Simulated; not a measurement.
Rows from a G0W0 calculation on In2Te5 (layers cut from the bulk crystal) (G0W0 on PBEsol, plane waves, PAW; PAW set soft_1; 4×2×1 mesh, 857 empty bands, screening to 50 eV, PAW set soft_1 files), in eV. Spin-orbit coupling is left out.

| row | k | band | start | Σx | Σc at the solution | Vxc |
| --- | --- | --- | --- | --- | --- | --- |
| A | (0.000, -0.500, 0.000) | c2 | -3.291 | -9.250 | -3.251 | -13.148 |
| B | (0.000, -0.500, 0.000) | v1 | -4.916 | -15.591 | 1.520 | -13.824 |
| C | (0.000, -0.500, 0.000) | c1 | -3.558 | -9.798 | -2.803 | -13.165 |
| D | Γ | c1 | -3.842 | -9.620 | -2.748 | -12.921 |
| E | Γ | c2 | -3.557 | -9.221 | -3.162 | -13.027 |
| F | Γ | v1 | -5.174 | -15.587 | 1.337 | -14.035 |

Work out each quasiparticle level and how far it moved.

The quasiparticle equation reads E = start + Σx + Σc(E) − Vxc.

| row | E (eV) | shift (eV) |
| --- | --- | --- |
| A | -2.644 | +0.647 |
| B | -5.163 | −0.247 |
| C | -2.993 | +0.565 |
| D | -3.290 | +0.552 |
| E | -2.914 | +0.643 |
| F | -5.389 | −0.215 |

The gap over the computed points goes from 1.07 eV to 1.87 eV.

Limits: not at the basis limit; coarse mesh for a sheet; no spin-orbit coupling.

Cost of the run (G0W0, PBEsol, In2Te5, 7 atoms, k-mesh 4×2×1, cutoff 420 eV, 857 empty bands, screening cutoff 50 eV, contour deformation): 14 min of wall time on 8 threads of Arm Neoverse V1, shared host.

[Runs of the session that timed out or met a known fault of the program may be left out.]

[Cells called generated may have been cut or substituted from an entry of the Crystallography Open Database or the Materials Project.]

[Hosts, paths, dates, database ids (printed as entryN), source tags and the programs' standing remarks are cut or masked in the printed files.]
